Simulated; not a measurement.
# Band gap of InAs (F-43m) from density functionals to GW

What gap does each level of theory give for InAs (F-43m), and in what time?

Program: an electronic-structure code. Level of theory: density functionals, hybrids and G0W0, plane waves, PAW. Results are calculated unless marked as measured.

The database entry behind the starting cell differs from later determinations by our own check (about 0.4 % short), so it need not match the best structure at ambient conditions.

## 1. Starting point

Symmetry: F-43m, No. 216, cubic system. Conventional cell: a = 6.036 Å, b = 6.036 Å, c = 6.036 Å, α = 90.00°, β = 90.00°, γ = 90.00°. In has 4 As at 2.61 Å nearest. As has 4 In at 2.61 Å nearest. Farther neighbours are not listed.

As a file:

```cif
data_structure
_symmetry_space_group_name_H-M 'P 1'
_symmetry_Int_Tables_number 1
_cell_length_a 4.2681
_cell_length_b 4.2681
_cell_length_c 4.2681
_cell_angle_alpha 60.000
_cell_angle_beta 60.000
_cell_angle_gamma 60.000
_cell_volume 54.98
loop_
_atom_site_label
_atom_site_type_symbol
_atom_site_fract_x
_atom_site_fract_y
_atom_site_fract_z
_atom_site_occupancy
In1 In 0.00000 0.00000 0.00000 1
As2 As 0.25000 0.25000 0.25000 1
```

The cell and positions come from the Crystallography Open Database and are kept as given unless a step says otherwise.

The logs state that the PAW files were generated under PBE.

## 2. r2SCAN on the 6×6×6 mesh

Levels along a band path and on the mesh show where this functional puts the band edges.

This step: DFT, r2SCAN, plane waves, PAW; PAW set soft_1.

input.yaml

```yaml
crystal:
  lattice:
    - [0.0, 3.018, 3.018]
    - [3.018, 0.0, 3.018]
    - [3.018, 3.018, 0.0]
  atoms:
    - { symbol: In, position: [0.0, 0.0, 0.0] }
    - { symbol: As, position: [0.25, 0.25, 0.25] }
kpoints:
  mp_grid: { grid: [6, 6, 6] }
  band_path:
    path:
      - [[0.0, 0.0, 0.0], [-0.5, -0.5, 0.0], [-0.375, -0.375, 0.25]]
      - [[-0.375, 0.0, 0.375], [0.0, 0.0, 0.0], [0.0, 0.0, 0.5], [-0.5, -0.25, 0.25], [-0.5, -0.5, 0.0]]
    npoints: 10
hamiltonian:
  xc: r2scan
  pseudopotentials: { kind: paw, paw: { folder: soft_1 } }
scf:
  occupations: { method: fermi_dirac, width: 0.02 }
  n_extra_bands: 4
output:
  eigenvalues: true
  write_density: true
  write_potential: true
  elf: true
  volumetric_format: npy
```

Run with:

```sh
$ dft run input.yaml --threads 3 --pin off --max-ram 92160MiB --backend cuda --events-out ev --progress --plain --runs-dir out --devices 1 --max-vram 13GiB
```

Numbers of over 12 decimals in the logs are rounded to 6 here.

Output:

```text
scf.n_extra_bands = 4 over 14 filled bands (N_el = 28.0): the run solves 18 bands
GPUs: using 1 of 1 available (devices: 1).
Engine: dft, x86_64-unknown-linux-gnu
Pseudopotentials: kind: paw
Pseudopotential: In, paw, valence charge 13, recommended cutoff 500 eV (meta_gga), soft_1/In.paw
Pseudopotential: As, paw, valence charge 15, recommended cutoff 500 eV (meta_gga), soft_1/As.paw
Functional definition: r2SCAN
  parameter k0 = 0.174
  parameter k1 = 0.065
  parameter a1 = 4.9479
  exchange = r2scan_x(k0 = k0, k1 = k1, a1 = a1)
  correlation = r2scan_c
device memory: the entry about to start is reckoned to put 1.1 GiB on a device that reports 41.1 GiB free (of which the cap on the GPU budget leaves the run 13.0 GiB)
GPU FFT provider: cuFFT
GPU libraries: cuBLAS 13.8.2, cuFFT 12.4.0, cuSOLVER 12.3.4
Crystal: 2 atoms, lattice volume = 54.978 Å³
Basis set: ecut = 500 eV, 1411 PW (Γ), exchange–correlation on 128×128×128 points (64 copies of the dense FFT grid, shifted against one another)
Bands: 18, of which v1, the nominal top of the filled ones, is band 14 counted from 1 (13 counted from 0)
Symmetry: 24 space group operations
Space group: F-43m (ITA 216), of the structure as read, at distance tolerance 3.8e-5 Å
k-points: 16 of 216 (time reversal used)
Non-local potential: In, projectors of the file, l = 0: 2, l = 1: 2, l = 2: 2, l = 3: 1
Non-local potential: As, projectors of the file, l = 0: 2, l = 1: 2, l = 2: 3, l = 3: 1
PAW form: soft (Blöchl's): semilocal exchange-correlation on the pseudo side does not see the compensation charge
PAW frozen core: In, regenerated for the run's functional (the file was generated under x = pbe(κ = 0.804, μ = 0.219515), c = pbe(β = 0.066725))
PAW frozen core: As, regenerated for the run's functional (the file was generated under x = pbe(κ = 0.804, μ = 0.219515), c = pbe(β = 0.066725))
PAW one-centre angular grid: In, 590 points (default); XC on 160 Gauss nodes
PAW one-centre angular grid: As, 590 points (default); XC on 160 Gauss nodes
Initial density: superposition of atomic densities (chi_scale 0.1, normalization cell, long waves kept (reshape's long-wave potential 0.00 eV rms))
Initial wavefunctions: pseudopotential atomic-orbital guess
GPU buffer pool allocated for 32768 grid points (all kernels)
GPU transforms: local potential: pruned to the plane-wave sphere, on 30×32×32; band sums: pruned to the plane-wave sphere, on 32×32×32
Functional: x = r2scan, c = r2scan; τ floored in thin density (d = 2e-4 eV/Å³)
iter 1 solved again at ethr=1.73e-3 eV; its pass at ethr=3.10e-3 eV (dr2=4.86e-1 eV) is discarded
SCF iter   1: F=—  HF=-10477.209345 eV  |F-HF|=—  |Δ(HF+E_count)|=         —  Δρ=3.31e-2  dr2=4.90e-1  dr2_τ=1.25e-2  ethr=1.73e-3  ⟨swp⟩=1.0  Hψ=1885  notcnv=0
preconditioner: auto → none  [insulator: Δε(μ)=0.209 eV  Ē_g=15.610 eV  σ=0.020 eV  W_gap=0.99  n_scr=14 (ndim 8)  ℏωp=21.2 eV  f_vac=0.007  D(μ)=0.01/eV (n_scr^D=0)  ε∞_Penn≈2.9]
SCF iter   2: F=—  HF=-10477.212728 eV  |F-HF|=—  |Δ(HF+E_count)|=   3.38e-3  Δρ=1.55e-2  dr2=8.84e-2  dr2_τ=1.11e-3  ethr=1.73e-3  ⟨swp⟩=2.1  Hψ=392  notcnv=0
SCF iter   3: F=—  HF=-10477.222303 eV  |F-HF|=—  |Δ(HF+E_count)|=   9.58e-3  Δρ=2.61e-3  dr2=5.92e-3  dr2_τ=1.57e-4  ethr=3.16e-4  ⟨swp⟩=2.4  Hψ=700  notcnv=0
SCF iter   4: F=—  HF=-10477.219496 eV  |F-HF|=—  |Δ(HF+E_count)|=   2.81e-3  Δρ=8.10e-4  dr2=2.19e-4  dr2_τ=6.62e-6  ethr=2.12e-5  ⟨swp⟩=2.9  Hψ=610  notcnv=0
SCF iter   5: F=—  HF=-10477.219581 eV  |F-HF|=—  |Δ(HF+E_count)|=   8.48e-5  Δρ=2.29e-4  dr2=1.00e-5  dr2_τ=3.84e-7  ethr=7.82e-7  ⟨swp⟩=2.0  Hψ=450  notcnv=0
SCF iter   6: F=—  HF=-10477.219585 eV  |F-HF|=—  |Δ(HF+E_count)|=   3.77e-6  Δρ=7.16e-5  dr2=1.13e-6  dr2_τ=3.66e-8  ethr=3.58e-8  ⟨swp⟩=2.0  Hψ=512  notcnv=0
SCF iter   7: F=-10477.219585 eV  HF=-10477.219585 eV  |F-HF|=3.63e-9  |Δ(HF+E_count)|=   5.35e-7  Δρ=3.23e-6  dr2=6.30e-9  dr2_τ=1.33e-10  ethr=3.57e-10  ⟨swp⟩=2.9  Hψ=1299  notcnv=0
SCF 1 converged in 7 iterations: F = -10477.219585 eV  dr2 = 6.30e-9
[...]
device memory: the entry about to start is reckoned to put 1.5 GiB on a device that reports 38.9 GiB free (of which the cap on the GPU budget leaves the run 13.0 GiB)
NSCF: frozen V_eff on 62 k-points, pencils in batches of 32, up to order 80
SCF converged after 7 iterations
Free energy (F): -10477.219585 eV
Harris-Foulkes:  -10477.219585 eV  (|F-HF|=3.63e-9)
Internal energy: -10477.219580 eV  (E = F + TS)
E sigma→0 (E₀):  -10477.219583 eV
Entropy (-TS):   -0.000005 eV (-0.003 meV/atom)
Fermi energy:    7.671386 eV
--- Per-component energies (eV) ---
  E_band       = -333.440480
  E_kinetic    = 317.030316
  E_local      = -3472.620417  (includes V_loc(G=0)·N_el)
  E_nonlocal   = -65.637225
  E_hartree    = 1731.191909
  E_xc         = -197.829785
  E_vxc        = -173.149549  (∫ρ·V_xc dr)
  E_paw        = -6261.063057  (= ΣΔE_a)
  E_vpaw       = -412.082216  (= ΣTr[D̂ρ^β])
  E_aug_tail   = -0.000058  (compensation charges beyond the density's cutoff)
  E_vtau       = 10.638539  (kinetic-family band-sum trace: ∫τ·v_τ [+ j·A + Jᵃ·Aᵃ] dr)
  E_ewald      = -2527.799418
  E_core_change = -0.491845  (= ΣΔE_core)
  E_smearing   = -0.000005  (= −TS)
  E_closure    = 0.000000  (closes the sum)
  Σ components = -10477.219585   (vs F -10477.219585, Δ=0.00e0)
--- Band table (eV; the first three rows and the last of 16) ---
  k-point 0: bands = [... 10 lower, -4.8078, 7.5224, 7.5224, 7.5224, 7.7984, 11.8032, 11.8032, 11.8032]
  k-point 1: bands = [... 10 lower, -4.5075, 5.0759, 7.2007, 7.2007, 9.1444, 12.2407, 12.2631, 12.2631]
  k-point 2: bands = [... 10 lower, -3.7628, 2.7072, 6.7037, 6.7037, 9.0167, 12.6282, 12.6282, 14.1479]
  k-point 15: bands = [... 10 lower, -2.6355, 1.6780, 4.6154, 4.6837, 10.9264, 11.3197, 14.4847, 15.0197]
```

Elapsed: 7.8 s, on 1 × NVIDIA H100 80GB HBM3 (shared by 6 runs) with 3 threads of AMD EPYC 7R13 (Zen 3), shared host; peak memory 0.99 GiB; 4.9 s of CPU time.

In the SCF lines HF is the Harris–Foulkes energy and dr2 the Hartree energy of the density residual, in eV; the loop may stop once dr2 is under the threshold and the program's other checks hold. Hψ counts applications of the Hamiltonian.

This step gave:

```
filled bands         : 14
gap                  : 0.2759 eV
valence top at       : Γ
conduction bottom at : Γ
least direct gap     : 0.2759 eV
```

Over mesh and path the gap is 0.276 eV, direct, at k = Γ.

## 3. r2SCAN+SOC on the 6×6×6 mesh

This run has two-component orbitals with spin-orbit coupling.

This step: DFT, r2SCAN with spin-orbit coupling, plane waves, PAW; PAW set soft_1.

input.yaml

```yaml
crystal:
  lattice:
    - [0.0, 3.018, 3.018]
    - [3.018, 0.0, 3.018]
    - [3.018, 3.018, 0.0]
  atoms:
    - { symbol: In, position: [0.0, 0.0, 0.0] }
    - { symbol: As, position: [0.25, 0.25, 0.25] }
kpoints:
  mp_grid: { grid: [6, 6, 6] }
  band_path:
    path:
      - [0.0, 0.0, 0.0]
      - [-0.5, -0.5, 0.0]
      - [-0.375, -0.375, 0.25]
      - [-0.375, 0.0, 0.375]
      - [0.0, 0.0, 0.5]
      - [-0.5, -0.25, 0.25]
    npoints: 1
hamiltonian:
  xc: r2scan
  pseudopotentials: { kind: paw_fr, paw: { folder: soft_1 } }
scf:
  occupations: { method: fermi_dirac, width: 0.02 }
  n_extra_bands: 8
magnetization:
  noncollinear: true
  spin_orbit: true
output:
  eigenvalues: true
```

Output:

```text
[...]
GPUs: using 1 of 1 available (devices: 1).
[...]
non-collinear run that drives no moment, with spin-orbit: no starting moment large enough to seed its density (crystal.atoms[].spin), no starting occupations that ask for one, no magnetisation constraint and no magnetic field, so the semilocal B_xc is pinned to zero
[...]
GPU FFT provider: cuFFT
GPU libraries: cuBLAS 13.8.2, cuFFT 12.4.0, cuSOLVER 12.3.4
Crystal: 2 atoms, lattice volume = 54.978 Å³
Basis set: ecut = 500 eV, 1411 PW (Γ), exchange–correlation on 128×128×128 points (64 copies of the dense FFT grid, shifted against one another)
Bands: 36, of which v1, the nominal top of the filled ones, is band 28 counted from 1 (27 counted from 0)
Symmetry: 24 space group operations + 24 with time reversal
[...]
k-points: 16 of 216 (time reversal used)
[...]
NSCF: frozen V_eff on 6 k-points
SCF converged after 7 iterations
Magnetization: |M| = 0.0000 μB,  M = (+0.0000, +0.0000, +0.0000) μB
Absolute magnetization: 0.0000 μB (∫|m|)
  site 0: m = (+0.0000, +0.0000, +0.0000) μB, |m| = 0.0000 μB  (R = 1.08 Å)
  site 1: m = (+0.0000, +0.0000, +0.0000) μB, |m| = 0.0000 μB  (R = 1.08 Å)
Free energy (F): -10464.592043 eV
[...]
Internal energy: -10464.592004 eV  (E = F + TS)
E sigma→0 (E₀):  -10464.592023 eV
Entropy (-TS):   -0.000039 eV (-0.019 meV/atom)
Fermi energy:    7.723236 eV
[...]
--- Band table (eV; the first three rows and the last of 16) ---
  k-point 0: bands = [... 24 lower, 7.6311, 7.6311, 7.6311, 7.6311, 7.8013, 7.8013, 11.4847, 11.4847, ... 4 higher]
  k-point 1: bands = [... 24 lower, 7.0793, 7.0793, 7.3062, 7.3180, 9.1406, 9.1406, 12.0401, 12.0401, ... 4 higher]
  k-point 2: bands = [... 24 lower, 6.5761, 6.5761, 6.8135, 6.8236, 9.0137, 9.0137, 12.5079, 12.5079, ... 4 higher]
  k-point 15: bands = [... 24 lower, 4.5661, 4.6186, 4.6515, 4.7360, 10.8824, 10.9603, 11.2743, 11.3628, ... 4 higher]
```

Wall time 7.5 s (1 × NVIDIA H100 80GB HBM3 (shared by 6 runs) with 3 threads); peak memory 1.1 GiB; 7.8 s of CPU time.

Numbers from this step:

```yaml
gap: 0.1702 eV
valence_top_at: Γ
conduction_bottom_at: Γ
least_direct_gap: 0.1702 eV
```

Over mesh and listed points the gap is 0.170 eV, direct, at k = Γ. r2SCAN+SOC against r2SCAN: 0.170 − 0.276 = −0.106 eV, with the same mesh, set of files (read in its fully relativistic form for the spin-orbit run) and cutoff, and both edges at the same k points. The spin-orbit run sees mesh and listed points alone, so its gap is an upper bound: the coupling can move an edge off these points, the more so as this crystal has no centre of inversion, and the change over the zone, its sign included where it is small, is not known.

## 4. HSE06 on the 4×4×4 mesh

HSE06 mixes in a quarter of exact exchange at short range.

This step: DFT, HSE06, plane waves, PAW; PAW set soft_1.

input.yaml, the sections that differ from step 3:

```yaml
kpoints:
  mp_grid: { grid: [4, 4, 4] }
  band_path:
    path:
      - [0.0, 0.0, 0.0]
      - [-0.5, -0.5, 0.0]
      - [-0.375, -0.375, 0.25]
      - [-0.375, 0.0, 0.375]
      - [0.0, 0.0, 0.5]
      - [-0.5, -0.25, 0.25]
    npoints: 1
hamiltonian:
  xc: hse06
  pseudopotentials: { kind: paw, paw: { folder: soft_1 } }
scf:
  occupations: { method: fixed }
  n_extra_bands: 4
# crystal, output: as in step 3
# magnetization: removed
```

Output:

```text
[...]
GPUs: using 1 of 1 available (devices: 1).
[...]
davidson cushion auto → on  (no smearing: the cushion is to keep the highest requested band from converging to the state above it; pin scf.eigensolver.cushion to override)
[...]
GPU FFT provider: cuFFT
GPU libraries: cuBLAS 13.8.2, cuFFT 12.4.0, cuSOLVER 12.3.4
Crystal: 2 atoms, lattice volume = 54.978 Å³
Basis set: ecut = 420 eV, 1067 PW (Γ)
[...]
E sigma→0 (E₀):  -10459.606501 eV
Fermi energy:    7.373589 eV
[...]
--- Band table (eV; the first three rows and the last of 8) ---
  k-point 0: bands = [... 10 lower, -5.6602, 7.3736, 7.3736, 7.3736, 7.9877, 12.0431, 12.0431, 12.0431]
  k-point 1: bands = [... 10 lower, -4.9967, 3.4617, 6.7550, 6.7550, 9.3712, 12.8076, 12.8076, 13.4242]
  k-point 2: bands = [... 10 lower, -4.0278, 1.0908, 6.2922, 6.2922, 9.0614, 12.8316, 12.8316, 15.0907]
  k-point 7: bands = [... 10 lower, -3.3581, 1.1997, 4.1473, 4.2594, 12.3660, 12.5533, 13.2806, 14.2274]
[key lines of the parts left out:]
Free energy (F): -10459.606501 eV
```

Run time: 12 s. Hardware: 1 × NVIDIA H100 80GB HBM3 (shared by 6 runs) with 3 threads; peak memory 1.1 GiB.

Numbers from this step:

- gap: 0.6141 eV
- valence top at: Γ
- conduction bottom at: Γ
- least direct gap: 0.6141 eV
- exact-exchange fraction: 0.25

Over mesh and listed points the gap is 0.614 eV, direct, at k = Γ. HSE06 against r2SCAN: 0.614 − 0.276 = +0.338 eV. The runs also differ in mesh (6×6×6 and 4×4×4), plane-wave cutoff (500 eV and 420 eV) and occupations, so how much of this comes from the functional alone is not known. The program's warnings for this run: little group invariance lost.

## 5. HSE06+SOC on the 4×4×4 mesh

This step: DFT, HSE06 with spin-orbit coupling, plane waves, PAW; PAW set soft_1.

input.yaml, the sections that differ from step 4:

```yaml
hamiltonian:
  xc: hse06
  pseudopotentials: { kind: paw_fr, paw: { folder: soft_1 } }
scf:
  occupations: { method: fermi_dirac, width: 0.02 }
  n_extra_bands: 8
magnetization:
  noncollinear: true
  spin_orbit: true
output:
  eigenvalues: true
  write_density: true
  write_potential: true
  elf: true
  volumetric_format: npy
# crystal, kpoints: as in step 4
```

Output:

```text
[...]
GPUs: using 1 of 1 available (devices: 1).
[...]
GPU FFT provider: cuFFT
GPU libraries: cuBLAS 13.8.2, cuFFT 12.4.0, cuSOLVER 12.3.4
Crystal: 2 atoms, lattice volume = 54.978 Å³
Basis set: ecut = 420 eV, 1067 PW (Γ)
Bands: 36, of which v1, the nominal top of the filled ones, is band 28 counted from 1 (27 counted from 0)
Symmetry: 24 space group operations + 24 with time reversal
[...]
--- Band table (eV; the first three rows and the last of 8) ---
  k-point 0: bands = [... 24 lower, 7.4989, 7.4989, 7.4989, 7.4989, 7.9893, 7.9893, 11.7191, 11.7191, ... 4 higher]
  k-point 1: bands = [... 24 lower, 6.6147, 6.6147, 6.8786, 6.8911, 9.3660, 9.3660, 12.6609, 12.6609, ... 4 higher]
  k-point 2: bands = [... 24 lower, 6.1471, 6.1471, 6.4252, 6.4252, 9.0596, 9.0596, 12.7378, 12.7378, ... 4 higher]
  k-point 7: bands = [... 24 lower, 4.0850, 4.1805, 4.1985, 4.3260, 12.3276, 12.3685, 12.5126, 12.6277, ... 4 higher]
[key lines of the parts left out:]
Magnetization: |M| = 0.0000 μB,  M = (+0.0000, +0.0000, +0.0000) μB
Free energy (F): -10456.933508 eV
Fermi energy:    7.751071 eV
```

It took 31 s on 1 × NVIDIA H100 80GB HBM3 (shared by 6 runs) with 3 threads; peak memory 1.4 GiB; 37 s of CPU time.

This step gave:

```yaml
gap: 0.4905 eV
valence_top_at: Γ
conduction_bottom_at: Γ
least_direct_gap: 0.4905 eV
exact_exchange_fraction: 0.25
```

Over mesh and listed points the gap is 0.490 eV, direct, at k = Γ. HSE06+SOC against HSE06: 0.490 − 0.614 = −0.124 eV, with the same mesh, set of files (read in its fully relativistic form for the spin-orbit run) and cutoff, and both edges at the same k points. The spin-orbit run sees mesh and listed points alone, so its gap is an upper bound: the coupling can move an edge off these points, the more so as this crystal has no centre of inversion, and the change over the zone, its sign included where it is small, is not known.

## 6. G0W0@r2SCAN, 8×8×8 mesh, 493 empty bands, screening to 250 eV, hard PAW files

G0W0 replaces the xc potential by a self-energy built once from the orbitals of the start. Levels are corrected in the window of bands that the input names, at points of the mesh.

This step: G0W0 on r2SCAN, plane waves, PAW.

input.yaml

```yaml
crystal:
  lattice:
    - [0.0, 3.018, 3.018]
    - [3.018, 0.0, 3.018]
    - [3.018, 3.018, 0.0]
  atoms:
    - { symbol: In, position: [0.0, 0.0, 0.0] }
    - { symbol: As, position: [0.25, 0.25, 0.25] }
kpoints:
  mp_grid: { grid: [8, 8, 8] }
hamiltonian:
  xc: r2scan
  pseudopotentials: { kind: paw, source: dft }
scf:
  occupations: { method: fixed }
gw:
  n_empty_bands: 493
  ecut_chi: 250
  qp_bands: [v2, c2]
  qp_kpoints: band_edges
  screening: { model: contour_deformation }
```

Output:

```text
GPUs: using 1 of 1 available (devices: 1).
[...]
GPU FFT provider: cuFFT
GPU libraries: cuBLAS 13.8.2, cuFFT 12.4.0, cuSOLVER 12.3.4
Crystal: 2 atoms, lattice volume = 54.978 Å³
Basis set: ecut = 870 eV, 3143 PW (Γ), exchange–correlation on 180×180×180 points (64 copies of the dense FFT grid, shifted against one another)
Bands: 22, of which v1, the nominal top of the filled ones, is band 18 counted from 1 (17 counted from 0)
[...]
1    20     13.0392    -7.7434    -4.2513   -11.8607  0.7338    12.9066    12.9052  root
[...]
28    17      5.5335   -15.1008     2.0862   -12.5937  0.6924     5.0822     5.1125  root
    28    18      5.6329   -14.5273     1.9397   -12.1620  0.6975     5.1756     5.2073  root
    28    19     13.1850    -6.9443    -4.2225   -10.9844  0.7287    13.0050    13.0025  root
    28    20     13.2172    -9.4693    -4.8520   -14.3083  0.7058    13.2043    13.2042  root
[key lines of the parts left out:]
SCF converged after 7 iterations
Free energy (F): -13846.271649 eV
Fermi energy:    8.588113 eV
```

Elapsed: 5.9 min, on 1 × NVIDIA H100 80GB HBM3 (shared by 6 runs) with 3 threads; peak memory 4 GiB; 11 min of CPU time.

This step gave:

- bands summed: 511
- RPA ε∞ on this mesh (eigenvalues): 77.06, 77.06, 77.06
- plane waves in the screening matrix: 531
- G0W0 gap over the corrected points: 0.4777 eV
- k of the valence top: 0, 0, 0
- k of the conduction bottom: 0, 0, 0
- starting gap on the mesh: 0.2817 eV
- Z at the valence top: 0.7356
- Z at the conduction bottom: 0.7552
- least direct G0W0 gap over the corrected points: 0.4777 eV

Over 13 of 29 irreducible mesh points the G0W0 gap is 0.478 eV, direct, at k = Γ. The r2SCAN gap of this run on the mesh is 0.282 eV. The two states that bound the G0W0 gap lie that far apart at the start, so the correction of the gap is 0.478 − 0.282 = +0.196 eV.

(Part 1 of 2 ends here.)

[Paths, hosts, dates, memory and timing lines, banners, echoed tables and standing remarks are left out of the program output.]

[Logs are printed without paths, hosts, clocks, repeated set-up lines and the standing remarks that a program may print on its own settings, such as how far it seeks lower states.]

[Runs of the session that timed out or met a known fault of the program may be left out.]

[Cells called generated may have been cut or substituted from an entry of the Crystallography Open Database or the Materials Project.]

[Hosts, paths, dates, database ids (printed as entryN), source tags and the programs' standing remarks are cut or masked in the printed files.]

[Where an RPA ε∞ is given, it is that of the G0W0 mesh and is not shown converged in it. Names of k-points follow the symmetry that the program found, which can be lower than the space group named. Band edges on a path are those of the sampled points; other points can move an edge, and change direct to indirect where valleys lie close.]

[Hybrid gaps are those of their k-mesh and are not shown converged in it.]
